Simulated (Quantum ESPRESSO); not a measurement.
# CrTe2: energy against a fixed spin moment

Wanted: E(M) for CrTe2 from a parallel start.

Main program and level: Quantum ESPRESSO 7.5; PBEsol; plane waves with GBRV 1.5 PBEsol potentials, no spin-orbit coupling.

Most raw output is cut from this account.

## Step 1: The structure

Symmetry: P-3m1, No. 164, trigonal system. Conventional cell: a = 3.863 Å, b = 3.863 Å, c = 6.200 Å, α = 90.00°, β = 90.00°, γ = 120.00°. Nearest to Cr lie 6 Te at 2.71 Å. Nearest to Te lie 3 Cr at 2.71 Å. Farther neighbours and most contacts between anions are not listed.

The cell comes from Materials Project 2023-11-01, a database of computed structures, and need not be the stable phase.

## Step 2: The free run

File pw.in:

```
&CONTROL
  calculation = 'scf'
  prefix = 'pwscf'
  outdir = './tmp'
  pseudo_dir = './pseudo'
  disk_io = 'nowf'
/
&SYSTEM
  ibrav = 0
  celldm(1) = 8
  nat = 3
  ntyp = 2
  ecutwfc = 40
  ecutrho = 280
  nbnd = 22
  occupations = 'smearing'
  smearing = 'fd'
  degauss = 0.00367493
  nspin = 2
  starting_magnetization(1) = 0.2143
  starting_magnetization(2) = 0
/
&ELECTRONS
  conv_thr = 6d-09
  electron_maxstep = 150
  mixing_beta = 0.3
/
ATOMIC_SPECIES
Cr     51.9961 cr_pbesol_v1.5.uspp.F.UPF
Te    127.6000 te_pbesol_v1.uspp.F.UPF
CELL_PARAMETERS alat
   0.9125628217029    0.0000000000000    0.0000000000000
  -0.4562814108632    0.7903025861580    0.0000000000000
   0.0000000000000    0.0000000000000    1.4644322082627
ATOMIC_POSITIONS crystal
Cr      0.0000000000    0.0000000000    0.5000000000
Te      0.3333333300    0.6666666700    0.2521245300
Te      0.6666666700    0.3333333300    0.7478754700
K_POINTS automatic
6 6 6 0 0 0
```

Command:

```console
OMP_NUM_THREADS=1 mpirun -n 2 pw.x -nk 2 -in pw.in > pw.out
```

Run time: 54 s. Hardware: 2 MPI ranks of Intel Xeon Platinum 8259CL at 2.50GHz (Skylake/Cascade Lake), shared host; peak memory 0.33 GiB.

Spin moment in the atom's sphere by atom:

```csv
atom,spin moment in the atom's sphere (μB)
Cr1,2.74
Te2,-0.16
Te3,-0.16
```

Numbers from this step:

```yaml
smearing_term_ts: 0.01543 eV
magnetization: 2.457 μB
absolute_magnetization: 3.499 μB
final_state: ferromagnetic
```

## Step 3: Moment fixed at 0 μB

The two spin channels are filled to separate Fermi energies, so that the total moment meets the target. Half of the up one less the down one is the slope dE/dM.

Changes to pw.in since step 2:

```diff
@@ -19,4 +19,5 @@
   nspin = 2
-  starting_magnetization(1) = 0.2143
+  starting_magnetization(1) = 0.0107
   starting_magnetization(2) = 0
+  tot_magnetization = 0
 /
```

It took 64 s on 2 MPI ranks; peak memory 0.33 GiB; 2.1 min of CPU time.

This step gave:

```yaml
magnetization: 0 μB
absolute_magnetization: 0 μB
half_the_difference_of_the_two_fermi_energies: 0 meV
largest_moment: 0 μB
```

## Step 4: Moment fixed at 0.553 μB

Changes to pw.in since step 3:

```diff
@@ -19,5 +19,5 @@
   nspin = 2
-  starting_magnetization(1) = 0.0107
+  starting_magnetization(1) = 0.0395
   starting_magnetization(2) = 0
-  tot_magnetization = 0
+  tot_magnetization = 0.553
 /
```

The job ended after 98 s (2 MPI ranks; peak memory 0.34 GiB).

Spin moment in the atom's sphere by atom:

```csv
atom,spin moment in the atom's sphere (μB)
Cr1,0.889
Te2,-0.108
Te3,-0.108
```

Read from the output:

```
magnetization                                 : 0.553 μB
absolute magnetization                        : 1.319 μB
half the difference of the two Fermi energies : -286.2 meV
```

## Step 5: Moment fixed at 1.106 μB

Changes to pw.in since step 4:

```diff
@@ -14,3 +14,3 @@
   ecutrho = 280
-  nbnd = 22
+  nbnd = 23
   occupations = 'smearing'
@@ -19,5 +19,5 @@
   nspin = 2
-  starting_magnetization(1) = 0.0395
+  starting_magnetization(1) = 0.079
   starting_magnetization(2) = 0
-  tot_magnetization = 0.553
+  tot_magnetization = 1.106
 /
```

Wall time 64 s (2 MPI ranks); peak memory 0.39 GiB.

This step gave:

| Property | Result |
| --- | --- |
| magnetization | 1.106 μB |
| absolute magnetization | 2.496 μB |
| half the difference of the two Fermi energies | -478.4 meV |
| largest moment | 1.703 μB |

## Step 6: The curve

The runs not shown differ in the target, the start and the number of states alone. The point at 2.46 μB is the free run, entered with slope zero.

The energy over the lowest by total spin moment:

```csv
total spin moment (μB a cell),energy over the lowest (meV a cell)
0.00,879
0.55,786
1.11,566
1.66,282
2.21,25.0
2.46,0
2.77,24.5
3.32,213
```

The dE/dM by total spin moment:

```csv
total spin moment (μB a cell),dE/dM (meV/μB)
0.00,-0.0438
0.55,-286
1.11,-478
1.66,-522
2.21,-288
2.46,0
2.77,148
3.32,531
```

Largest site moment against total spin moment:

```csv
total spin moment (μB a cell),largest site moment (μB)
0.00,4.4e-5
0.55,0.889
1.11,1.70
1.66,2.31
2.21,2.66
2.46,2.74
2.77,2.83
3.32,2.96
```

## Step 7: Summary of results

| Property | Result |
| --- | --- |
| moment of the free run | 2.46 μB a cell |
| energy at zero total moment | 879 meV a cell over the lowest |
| ΔE/ΔM² from the lowest point to 2.77 and to 2.21 μB | 259 and 416 meV/μB² |

**Reading.** At zero total moment the site moments vanish, so the 879 meV a cell is the energy of forming them. The points show one minimum alone. The cell holds one seeded atom, so opposed orders, which may lie lower, cannot form in it.

[Logs and program files are shortened in this print: banners, set-up blocks, solver, clock and traceback lines can be left out without a mark of their own.]

[Logs are printed without paths, hosts, clocks, repeated set-up lines and the standing remarks that a program may print on its own settings, such as how far it seeks lower states.]

[Hosts, paths, dates, database ids (printed as entryN), source tags and the programs' standing remarks are cut or masked in the printed files.]

[Where a cell is said to come from a database of computed structures, the database is the Materials Project.]
